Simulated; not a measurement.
Rows from a G0W0 calculation on CaF2 (Fluorite) (G0W0 on PBE, plane waves, PAW; 6×6×6 mesh, 169 empty bands, screening to 150 eV), in eV. Spin-orbit coupling is left out.

| row | Σx | Σc | Vxc | Z |
| --- | --- | --- | --- | --- |
| A | -5.99 | -3.33 | -10.28 | 0.88 |
| B | -8.02 | -3.79 | -14.02 | 0.86 |
| C | -9.29 | -4.65 | -16.99 | 0.85 |
| D | -32.08 | 5.56 | -24.36 | 0.79 |
| E | -7.94 | -4.69 | -15.61 | 0.85 |
| F | -31.65 | 5.53 | -23.91 | 0.79 |

Which rows are filled states and which are empty ones, and how can one tell?

Filled: D and F. Empty: A, B, C and E. The sign of Σc tells: for a filled state bare exchange, which holds its interaction with itself, lies below Vxc (Σx − Vxc is -7.7 eV or lower here) and screening gives part back as a positive Σc. For an empty state Σx lies above Vxc (+4.3 eV or more) and the Coulomb hole leaves Σc negative.

The run (G0W0, PBE, CaF2, 3 atoms, k-mesh 6×6×6, cutoff 420 eV, 169 empty bands, screening cutoff 150 eV, contour deformation) took 16 s on 1 × NVIDIA H100 80GB HBM3 (shared by up to 6 runs) with 3 threads of AMD EPYC 7R13 (Zen 3), shared host.

[Runs of the session that timed out or met a known fault of the program may be left out.]

[Cells called generated may have been cut or substituted from an entry of the Crystallography Open Database or the Materials Project.]

[Hosts, paths, dates, database ids (printed as entryN), source tags and the programs' standing remarks are cut or masked in the printed files.]
